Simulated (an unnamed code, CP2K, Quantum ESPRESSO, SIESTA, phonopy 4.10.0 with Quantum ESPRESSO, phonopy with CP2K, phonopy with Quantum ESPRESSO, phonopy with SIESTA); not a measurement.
# SiS2 (I-42d): modes at Γ in several programs, part 2 of 4

Aim: the zone-centre modes of SiS2 (I-42d) from the forces on displaced atoms, in more than one program.

unnamed code; DFT LDA, scalar-relativistic, plane waves, PAW (first level; the others are named where they enter).

So far. Step 2 (A first look): A gap of 2.8 eV opens on this mesh, so the crystal is taken as an insulator; the start stands at -0.68 GPa. Step 4 (Tight relaxation): The pressure is down to 0.003 GPa, small enough for phonons. The relaxed cell has a = 5.371, c = 8.618 Å (conventional setting).

**5. Linear response in the unnamed code**

Linear response needs no supercell and no finite shift, so it serves as the reference. The response to a field is asked too, for the Born charges and infrared strengths.

Contents of input.yaml:

```yaml
crystal:
  lattice:
    - [-2.6856693278, 2.6856693278, 4.3090629609]
    - [2.6856693278, -2.6856693278, 4.3090629609]
    - [2.6856693278, 2.6856693278, -4.3090629609]
  atoms:
    - { symbol: Si, position: [0.0, 0.0, 0.0] }
    - { symbol: Si, position: [0.75, 0.25, 0.5] }
    - { symbol: S, position: [0.375, 0.3580882242, 0.4830882242] }
    - { symbol: S, position: [0.6419117758, 0.125, 0.0169117758] }
    - { symbol: S, position: [0.875, 0.8919117758, 0.5169117758] }
    - { symbol: S, position: [0.1080882242, 0.625, 0.9830882242] }
kpoints:
  mp_grid: { grid: [6, 6, 6] }
hamiltonian:
  xc: lda
scf:
  occupations: { method: fixed }
output:
  eigenvalues: true
phonons:
  method: dfpt
  dielectric: true
  rigid_motions: translations
```

Started as:

```sh
$ dft run input.yaml --threads 4 --pin off --max-ram 9216MiB --backend cpu --events-out ev --progress --plain --runs-dir out
```

Numbers of over 12 decimals in the logs are rounded to 6 here.

The program printed:

```text
[...]
Crystal: 6 atoms, lattice volume = 124.322 Å³
Basis set: ecut = 420 eV, 2431 PW (Γ), exchange–correlation on 80×80×80 points (8 copies of the dense FFT grid, shifted against one another)
Bands: 22, of which v1, the nominal top of the filled ones, is band 16 counted from 1 (15 counted from 0)
Symmetry: 8 space group operations
k-points: 112 of 216 (irreducible under 1 space group operation, time reversal used)
[...]
SCF iter   1: F=—  HF=-4699.276436 eV  |F-HF|=—  |Δ(HF+E_count)|=         —  Δρ=5.25e-3  dr2=2.91e-2  ethr=1.77e-3  ⟨swp⟩=5.5  Hψ=12626  notcnv=0  defer=429
[...]
SCF iter   8: F=-4699.268081 eV  HF=-4699.268081 eV  |F-HF|=1.82e-11  |Δ(HF+E_count)|=  3.77e-10  Δρ=1.40e-7  dr2=2.75e-11  ethr=1.00e-12  ⟨swp⟩=14.9  Hψ=19048  notcnv=0
SCF 1 converged in 8 iterations: F = -4699.268081 eV  dr2 = 2.75e-11
[...]
NSCF: frozen V_eff on 4 k-points
DFPT response loops at Γ: preconditioner auto → none (the input reference at scf.mixing.eps_inf says where Resta's filter doesn't serve); β = 0.50; Broyden in place of MSR1
── the response to a field inside a basis, on 6×6×6 k-points: an SCF that follows is theirs, and a resumed run solves both again ──
Bands: 17, of which v1, the nominal top of the filled ones, is band 16 counted from 1 (15 counted from 0)
k-points: 28 of 216 (time reversal used)
[...]
Eigensolver: Dense (28 Hₖ)
SCF iter   1: F=—  HF=-4699.262633 eV  |F-HF|=—  |Δ(HF+E_count)|=         —  Δρ=8.57e-5  dr2=1.69e-6  ethr=1.00e-1
[...]
SCF iter   3: F=-4699.262634 eV  HF=-4699.262634 eV  |F-HF|=3.26e-8  |Δ(HF+E_count)|=   3.40e-7  Δρ=3.69e-6  dr2=3.81e-8  ethr=1.28e-9
SCF 1 converged in 3 iterations: F = -4699.262634 eV  dr2 = 3.81e-8
[...]
SCF converged after 8 iterations
Free energy (F): -4699.268081 eV
[...]
Internal energy: -4699.268081 eV  (E = F + TS)
E sigma→0 (E₀):  -4699.268081 eV
Fermi energy:    4.266773 eV
[...]
--- Band table (eV; the first three rows and the last of 112) ---
  k-point 0: bands = [... 12 lower, 2.5595, 3.8136, 3.8136, 4.1763, 6.8859, 7.9946, 8.3479, 9.8536, ... 2 higher]
  k-point 1: bands = [... 12 lower, 2.6485, 3.2654, 3.7158, 3.8614, 7.2735, 8.5738, 8.7403, 9.6278, ... 2 higher]
  k-point 2: bands = [... 12 lower, 3.0630, 3.2657, 3.7401, 3.7560, 7.7770, 8.3808, 8.8279, 9.2362, ... 2 higher]
  k-point 111: bands = [... 12 lower, 2.3654, 2.3654, 3.9356, 3.9356, 7.4239, 7.4239, 7.4576, 7.4576, ... 2 higher]
--- Phonons (Γ-DFPT): 5 representative perturbations + reference, on 112 of 216 k-points (Σ response iterations 15) ---
  k mesh reduced under 1 symmetry operation, with k and −k counted as one. Each operation leaves every solved perturbation unchanged. A smaller set is not considered because the run solves the response to a homogeneous field
  ASR residual: 5.331e-5 → 0.000e0 eV/Å²; symmetrization residual: 2.485e-6 eV/Å²
  ASR residual per site (eV/Å²): 4.08e-6 4.08e-6 5.33e-5 5.33e-5 5.33e-5 5.33e-5
  Γ frequencies (cm⁻¹): 0.00 0.00 0.00 118.82 118.82 168.90 200.21 227.34 227.34 274.90 320.13 401.86 459.11 486.21 495.20 495.20 547.67 547.67
  ε∞ (high-frequency dielectric tensor):
        5.747032    -0.000000    -0.000000
       -0.000000     5.747032     0.000000
       -0.000000     0.000000     5.887682
  ε⁰ (static dielectric tensor: ions relaxed, cell fixed):
        7.858497    -0.000000     0.000000
       -0.000000     7.858497    -0.000000
        0.000000    -0.000000     8.948242
  ε⁰ − ε∞ (ionic part):
        2.111465    -0.000000     0.000000
       -0.000000     2.111465    -0.000000
        0.000000    -0.000000     3.060559
  softest optical mode at Γ: 118.82 cm⁻¹; the repairs (sum rule, projections) moved no ω² at Γ by more than (1.01 cm⁻¹)²
  Born effective charges Z* (e; rows j = field, columns β = displacement):
    site 0:
         2.94847   -1.00315   -0.00000
         1.00315    2.94847   -0.00000
        -0.00000    0.00000    3.01959
    site 1:
         2.94847    1.00315   -0.00000
        -1.00315    2.94847    0.00000
        -0.00000   -0.00000    3.01959
    site 2:
        -1.00917   -0.00000    0.00000
        -0.00000   -1.93930   -0.79582
         0.00000   -0.75614   -1.50980
    site 3:
        -1.93930   -0.00000    0.79582
        -0.00000   -1.00917    0.00000
         0.75614    0.00000   -1.50980
    site 4:
        -1.00917    0.00000    0.00000
        -0.00000   -1.93930    0.79582
         0.00000    0.75614   -1.50980
    site 5:
        -1.93930    0.00000   -0.79582
        -0.00000   -1.00917    0.00000
        -0.75614    0.00000   -1.50980
  Z* charge neutrality: 2.329e-3 e pre-enforcement
  solved inside a basis spanned on kpoints, on 6×6×6 k-points, its susceptibility summed on 8×8×10: ε∞ is read to err by 1.6e-2, Z* by 1.0e-2 e (field_mesh: kpoints solves on kpoints); Z* is corrected for what the basis lacks
  optical modes at Γ without the LO–TO term, one row a degenerate level:
      ω (cm⁻¹)  modes    IR ((D/Å)²/amu)
        118.82      2             0.6921
        168.90      1             0.0000
        200.21      1             3.3854
        227.34      2             0.7573
        274.90      1             0.0000
        320.13      1             0.0000
        401.86      1             0.0000
        459.11      1            19.8018
        486.21      1             0.0000
        495.20      2            39.1241
        547.67      2             6.8787
  optical modes at Γ + LO–TO along q̂ = [1.0000, 0.0000, 0.0000]:
      ω (cm⁻¹)  modes    IR ((D/Å)²/amu)
        118.82      1             0.3461
        122.07      1             0.1983
[...]
optical modes at Γ + LO–TO along q̂ = [0.0000, 1.0000, 0.0000]:
      ω (cm⁻¹)  modes    IR ((D/Å)²/amu)
[...]
576.22      1            18.8760
  optical modes at Γ + LO–TO along q̂ = [0.0000, 0.0000, 1.0000]:
      ω (cm⁻¹)  modes    IR ((D/Å)²/amu)
        118.82      2             0.6921
        168.90      1             0.0000
        217.66      1             1.8278
        227.34      2             0.7573
        274.90      1             0.0000
        320.13      1             0.0000
        401.86      1             0.0000
        486.21      1             0.0000
        495.20      2            39.1241
        520.63      1            21.3594
        547.67      2             6.8787
```

The job ended after 65 s (4 threads of Intel Xeon Platinum 8375C at 2.90GHz (Ice Lake), shared host; peak memory 1.6 GiB; 4.1 min of CPU time).

Worked out from the results:

```yaml
sum_rule_residual_before_enforcement: 5.33e-5 eV/Å²
miss_of_the_charge_sum_rule: 0.002329 e
estimated_error_of_the_dielectric_tensor: 0.01581
estimated_error_of_the_born_charges: 0.01042 e
highest_optical_zone_centre_mode_no_lo_to_term: 547.7 cm⁻¹
lowest_optical_zone_centre_mode: 118.8 cm⁻¹
mean_high_frequency_dielectric_constant: 5.794
largest_born_charge_in_size_third_of_the_trace: 2.972 e
mean_static_dielectric_constant: 8.222
highest_mode_moved_by_the_lo_to_term: 576.2 cm⁻¹
```

No LO-TO term; unit eigenvectors of the mass-weighted matrix. The modes at Γ (shares of kinetic energy by element, %):

| mode | frequency (cm⁻¹) | Si % | S % |
| --- | --- | --- | --- |
| 1 | 0.0 | 30 | 70 |
| 2 | 0.0 | 30 | 70 |
| 3 | 0.0 | 30 | 70 |
| 4 | 118.8 | 5 | 95 |
| 5 | 118.8 | 5 | 95 |
| 6 | 168.9 | 0 | 100 |
| 7 | 200.2 | 26 | 74 |
| 8 | 227.3 | 42 | 58 |
| 9 | 227.3 | 42 | 58 |
| 10 | 274.9 | 36 | 64 |
| 11 | 320.1 | 0 | 100 |
| 12 | 401.9 | 0 | 100 |
| 13 | 459.1 | 43 | 57 |
| 14 | 486.2 | 64 | 36 |
| 15 | 495.2 | 56 | 44 |
| 16 | 495.2 | 56 | 44 |
| 17 | 547.7 | 67 | 33 |
| 18 | 547.7 | 67 | 33 |

Displacements in mode 5 (118.8 cm⁻¹), the largest set to 1:
```
Si1  0.39  0.03  0.00
Si2  0.13 -0.37  0.00
S3   0.51  0.48 -0.66
S4  -0.73 -0.33 -1.00
S5   0.51  0.48  0.66
S6  -0.73 -0.33  1.00
```

Displacements in mode 11 (320.1 cm⁻¹), the largest set to 1:
```
Si1  0.00  0.00  0.00
Si2  0.00  0.00  0.00
S3  -1.00  0.00  0.00
S4   0.00  1.00  0.00
S5   1.00  0.00  0.00
S6   0.00 -1.00  0.00
```

Transverse modes. Lines of the infrared spectrum (strongest = 100):

| position (cm⁻¹) | label | IR intensity ((D/Å)²/amu), degenerate modes summed, relative |
| --- | --- | --- |
| 119 | E | 1.8 |
| 169 | A2 | 0.0 |
| 200 | B2 | 8.7 |
| 227 | E | 1.9 |
| 275 | B1 | 0.0 |
| 320 | A1 | 0.0 |
| 402 | A2 | 0.0 |
| 459 | B2 | 51 |
| 486 | B1 | 0.0 |
| 495 | E | 100 |
| 548 | E | 18 |

The lowest optical mode at Γ lies at 119 cm⁻¹.

**6. Atoms to rest in the given cell, Quantum ESPRESSO LDA**

The cell is kept, and the atoms are brought to rest at this level, so that the force constants belong to its own geometry. Plane waves with PseudoDojo NC potentials: the basis doesn't move with the atoms and converges with the cutoff.

This step: DFT LDA, scalar-relativistic, plane waves, PseudoDojo norm-conserving pseudopotentials (Quantum ESPRESSO 7.5).

Contents of relax.py:

```python
import os
import numpy as np
from ase.io import read, write
from ase.calculators.espresso import Espresso, EspressoProfile
from ase.constraints import FixSymmetry
from ase.optimize import BFGS

def calculator(label):
    return Espresso(profile=EspressoProfile(command='mpirun -n 4 pw.x -nk 4', pseudo_dir=os.path.abspath('pseudo')), directory=label,
                    pseudopotentials={'Si': 'Si.upf', 'S': 'S.upf'}, kpts=(6, 6, 6),
                    input_data=dict(ecutwfc=42.0, ecutrho=168.0, occupations='smearing', smearing='gaussian', degauss=0.002, conv_thr=1e-10,
                                    mixing_beta=0.7, electron_maxstep=200, tprnfor=True, tstress=False))

atoms = read('POSCAR')
atoms.set_constraint(FixSymmetry(atoms, symprec=1e-3))
atoms.calc = calculator('relax')
opt = BFGS(atoms, trajectory='relax.traj')
if not opt.run(fmax=0.002, steps=80):
    raise RuntimeError('relaxation not converged')
print('cell', atoms.cell.cellpar().round(4), 'volume per atom', round(atoms.get_volume() / len(atoms), 4))
```

Contents of POSCAR:

```
Si S 
 1.0000000000000000
    -2.6856693278212829    2.6856693278212829    4.3090629608619215
     2.6856693278212829   -2.6856693278212829    4.3090629608619215
     2.6856693278212829    2.6856693278212829   -4.3090629608619215
 Si  S  
   2   4
Direct
  0.0000000000000000 -0.0000000000000000  0.0000000000000000
  0.7500000000000001  0.2500000000000001  0.5000000000000001
  0.3750000000000000  0.3580882242091274  0.4830882242091274
  0.6419117757908727  0.1249999999999999  0.0169117757908725
  0.8749999999999999  0.8919117757908723  0.5169117757908724
  0.1080882242091273  0.6249999999999999  0.9830882242091274
```

Started as:

```sh
$ python relax.py
```

The program printed:

```text
[clock times left out]
Step          Energy          fmax
BFGS:    0    -1439.480853        0.028998
BFGS:    1    -1439.480897        0.024032
BFGS:    2    -1439.480993        0.000031
cell [  5.744    5.744    5.744  124.248  124.248   82.7874] volume per atom 20.7203
```

No atom moved by 0.005 Å in the relaxation.

The free energy falls by 0.0 meV an atom, and the optimiser's largest gradient ends at 3.1e-5 eV/Å.

**7. Displaced cells, Quantum ESPRESSO LDA**

At the zone centre all cells move alike, so single atoms of the unit cell are moved, by 0.01 Å along the few directions that symmetry leaves unlike.

Contents of forces.py:

```python
import os
import numpy as np
from ase.io import read, write
from ase.calculators.espresso import Espresso, EspressoProfile
from glob import glob

def calculator(label):
    return Espresso(profile=EspressoProfile(command='mpirun -n 4 pw.x -nk 4', pseudo_dir=os.path.abspath('pseudo')), directory=label,
                    pseudopotentials={'Si': 'Si.upf', 'S': 'S.upf'}, kpts=(6, 6, 6),
                    input_data=dict(ecutwfc=42.0, ecutrho=168.0, occupations='smearing', smearing='gaussian', degauss=0.002, conv_thr=1e-10,
                                    mixing_beta=0.7, electron_maxstep=200, tprnfor=True, tstress=False))

forces = []
for name in sorted(glob('POSCAR-*')):
    atoms = read(name, format='vasp')
    atoms.calc = calculator(name.replace('POSCAR', 'disp'))
    forces.append(atoms.get_forces())
    print(name, 'energy', round(atoms.get_potential_energy(), 6), 'eV  largest force', round(float(abs(forces[-1]).max()), 5), 'eV/A', flush=True)
np.save('forces.npy', np.array(forces))
```

Contents of POSCAR:

```
Si S 
 1.0000000000000000
    -2.6856692999999998    2.6856692999999998    4.3090630000000001
     2.6856692999999998   -2.6856693000000003    4.3090630000000001
     2.6856692999999998    2.6856693000000003   -4.3090630000000001
 Si  S  
   2   4
Direct
  0.0000000000000000 -0.0000000000000000  0.0000000000000000
  0.7499999999999999  0.2500000000000001  0.5000000000000000
  0.3749999999999999  0.3576378000000002  0.4826378000000001
  0.6423622000000000  0.1250000000000000  0.0173622000000000
  0.8749999999999998  0.8923622000000001  0.5173622000000000
  0.1076378000000001  0.6250000000000001  0.9826378000000001
```

Contents of displace.py:

```python
import phonopy
from phonopy.interface.calculator import read_crystal_structure, write_supercells_with_displacements

cell, info = read_crystal_structure('POSCAR', interface_mode='vasp')
ph = phonopy.Phonopy(cell, supercell_matrix=[1, 1, 1], primitive_matrix='P')
ph.generate_displacements(distance=0.01)
write_supercells_with_displacements('vasp', ph.supercell, ph.supercells_with_displacements)
ph.save('phonopy_disp.yaml')
print(len(ph.supercells_with_displacements), 'displaced supercells of', len(ph.supercell), 'atoms')
```

Started as:

```sh
$ python displace.py
$ python forces.py
```

The program printed:

```text
POSCAR-001 energy -1439.48019 eV  largest force 0.10727 eV/A
POSCAR-002 energy -1439.480172 eV  largest force 0.10963 eV/A
POSCAR-003 energy -1439.480268 eV  largest force 0.10121 eV/A
POSCAR-004 energy -1439.480285 eV  largest force 0.09813 eV/A
POSCAR-005 energy -1439.480744 eV  largest force 0.06251 eV/A
POSCAR-006 energy -1439.480746 eV  largest force 0.06238 eV/A
```

The largest force components lie between 0.062 and 0.11 eV/Å.

**8. From forces to phonons, Quantum ESPRESSO LDA**

Forces over shifts give the constants, symmetry fills in the rest, and the drift of the forces is removed so that the acoustic modes vanish at Γ.

Contents of phonons.py:

```python
import numpy as np
import phonopy

ph = phonopy.load('phonopy_disp.yaml', produce_fc=False, is_nac=False)
f = np.load('forces.npy')
ph.forces = f - f.mean(axis=1, keepdims=True)
ph.produce_force_constants()
ph.symmetrize_force_constants()
ph.run_qpoints([[0, 0, 0]])
print('THz', np.round(ph.qpoints.frequencies[0], 3))
ph.set_irreps([0, 0, 0], degeneracy_tolerance=0.05)
ph.show_irreps()
```

Started as:

```sh
$ python phonons.py
```

The program printed:

```text
THz [-0.     0.     0.     3.57   3.57   5.077  6.022  6.843  6.843  8.268
  9.571 12.034 13.767 14.561 14.85  14.85  16.394 16.394]

-------------------------------
  Irreducible representations
-------------------------------
q-point: [0. 0. 0.]
Point group: -42m
Point group at q-point: -42m

Original rotation matrices:

     1         2         3         4         5         6
 --------  --------  --------  --------  --------  --------
  1  0  0   0 -1  0   0  1 -1  -1  0  1  -1  0  0   0  1  0
  0  1  0   0 -1  1   1  0 -1  -1  0  0  -1  0  1   1  0  0
  0  0  1   1 -1  0   0  0 -1  -1  1  0  -1  1  0   0  0  1

     7         8
 --------  --------
  0 -1  1   1  0 -1
  0 -1  0   0  1 -1
  1 -1  0   0  0 -1

Transformation matrix:

-0.500  0.500  0.500
 0.500 -0.500  0.500
 0.500  0.500 -0.500

Rotation matrices after transformation matrix:

     E        S4        C2z       S4        C2'       sgd
 --------  --------  --------  --------  --------  --------
  1  0  0   0  1  0  -1  0  0   0 -1  0   1  0  0   0  1  0
  0  1  0  -1  0  0   0 -1  0   1  0  0   0 -1  0   1  0  0
  0  0  1   0  0 -1   0  0  1   0  0 -1   0  0 -1   0  0  1

    C2'       sgd
 --------  --------
 -1  0  0   0 -1  0
  0  1  0  -1  0  0
  0  0 -1   0  0  1

Character table:

  1 (  -0.000): Not found. Try adjusting tolerance value in IRREPS.
    ( 3,   0.0) ( 1, 180.0) ( 1, 180.0) ( 1, 180.0) ( 1, 180.0) ( 1,   0.0)
    ( 1, 180.0) ( 1,   0.0)

  4 (   3.570): E
    ( 2,   0.0) ( 0,   0.0) ( 2, 180.0) ( 0,   0.0) ( 0,   0.0) ( 0,   0.0)
    ( 0,   0.0) ( 0,   0.0)

  6 (   5.077): A2
    ( 1,   0.0) ( 1,   0.0) ( 1,   0.0) ( 1,   0.0) ( 1, 180.0) ( 1, 180.0)
    ( 1, 180.0) ( 1, 180.0)

  7 (   6.022): B2
    ( 1,   0.0) ( 1, 180.0) ( 1,   0.0) ( 1, 180.0) ( 1, 180.0) ( 1,   0.0)
    ( 1, 180.0) ( 1,   0.0)

  8 (   6.843): E
    ( 2,   0.0) ( 0,   0.0) ( 2, 180.0) ( 0,   0.0) ( 0,   0.0) ( 0,   0.0)
    ( 0,   0.0) ( 0,   0.0)

 10 (   8.268): B1
    ( 1,   0.0) ( 1, 180.0) ( 1,   0.0) ( 1, 180.0) ( 1,   0.0) ( 1, 180.0)
    ( 1,   0.0) ( 1, 180.0)

 11 (   9.571): A1
    ( 1,   0.0) ( 1,   0.0) ( 1,   0.0) ( 1,   0.0) ( 1,   0.0) ( 1,   0.0)
    ( 1,   0.0) ( 1,   0.0)

 12 (  12.034): A2
    ( 1,   0.0) ( 1,   0.0) ( 1,   0.0) ( 1,   0.0) ( 1, 180.0) ( 1, 180.0)
    ( 1, 180.0) ( 1, 180.0)

 13 (  13.767): B2
    ( 1,   0.0) ( 1, 180.0) ( 1,   0.0) ( 1, 180.0) ( 1, 180.0) ( 1,   0.0)
    ( 1, 180.0) ( 1,   0.0)

 14 (  14.561): B1
    ( 1,   0.0) ( 1, 180.0) ( 1,   0.0) ( 1, 180.0) ( 1,   0.0) ( 1, 180.0)
    ( 1,   0.0) ( 1, 180.0)

 15 (  14.850): E
    ( 2,   0.0) ( 0,   0.0) ( 2, 180.0) ( 0,   0.0) ( 0,   0.0) ( 0,   0.0)
    ( 0,   0.0) ( 0,   0.0)

 17 (  16.394): E
    ( 2,   0.0) ( 0,   0.0) ( 2, 180.0) ( 0,   0.0) ( 0,   0.0) ( 0,   0.0)
    ( 0,   0.0) ( 0,   0.0)
```

Worked out from the results:

```yaml
highest_optical_zone_centre_mode_no_lo_to_term: 546.9 cm⁻¹
lowest_optical_zone_centre_mode: 119.1 cm⁻¹
```

No LO-TO term; unit eigenvectors of the mass-weighted matrix. Modes at Γ, with each element's share of the kinetic energy:

| mode | frequency (cm⁻¹) | Si % | S % |
| --- | --- | --- | --- |
| 1 | 0.0 | 30 | 70 |
| 2 | 0.0 | 30 | 70 |
| 3 | 0.0 | 30 | 70 |
| 4 | 119.1 | 5 | 95 |
| 5 | 119.1 | 5 | 95 |
| 6 | 169.4 | 0 | 100 |
| 7 | 200.9 | 26 | 74 |
| 8 | 228.2 | 42 | 58 |
| 9 | 228.2 | 42 | 58 |
| 10 | 275.8 | 36 | 64 |
| 11 | 319.2 | 0 | 100 |
| 12 | 401.4 | 0 | 100 |
| 13 | 459.2 | 43 | 57 |
| 14 | 485.7 | 64 | 36 |
| 15 | 495.4 | 56 | 44 |
| 16 | 495.4 | 56 | 44 |
| 17 | 546.9 | 67 | 33 |
| 18 | 546.9 | 67 | 33 |

The highest optical mode goes from 547.7 cm⁻¹ in the first level to 546.9 cm⁻¹ in the same cell.

**9. Side by side: unnamed-code LDA and Quantum ESPRESSO LDA PseudoDojo 42**

Modes are matched by rank at each shared wavevector, so modes of unlike symmetry can be paired where their order differs.

Numbers from this step:

```
root-mean-square difference : 0.62 cm⁻¹
largest difference          : 0.9 cm⁻¹
```

The 12 of 15 modes that differ most. Frequencies side by side:

| q (reciprocal lattice) | mode | unnamed-code LDA (cm⁻¹) | Quantum ESPRESSO LDA PseudoDojo 42 (cm⁻¹) |
| --- | --- | --- | --- |
| 0 0 0 | 4 | 118.8 | 119.1 |
| 0 0 0 | 5 | 118.8 | 119.1 |
| 0 0 0 | 6 | 168.9 | 169.4 |
| 0 0 0 | 7 | 200.2 | 200.9 |
| 0 0 0 | 8 | 227.3 | 228.2 |
| 0 0 0 | 9 | 227.3 | 228.2 |
| 0 0 0 | 10 | 274.9 | 275.8 |
| 0 0 0 | 11 | 320.1 | 319.2 |
| 0 0 0 | 12 | 401.9 | 401.4 |
| 0 0 0 | 14 | 486.2 | 485.7 |
| 0 0 0 | 17 | 547.7 | 546.9 |
| 0 0 0 | 18 | 547.7 | 546.9 |

The largest difference on the solved modes is 0.90 cm⁻¹, 0.16 % of the first level's highest frequency.

[end of part 2 of 4]

[Host names and launcher messages were left out of these logs when they were recorded.]

[Logs are printed without paths, hosts, clocks, repeated set-up lines and the standing remarks that a program may print on its own settings, such as how far it seeks lower states.]

[Hosts, paths, dates, database ids (printed as entryN), source tags and the programs' standing remarks are cut or masked in the printed files.]
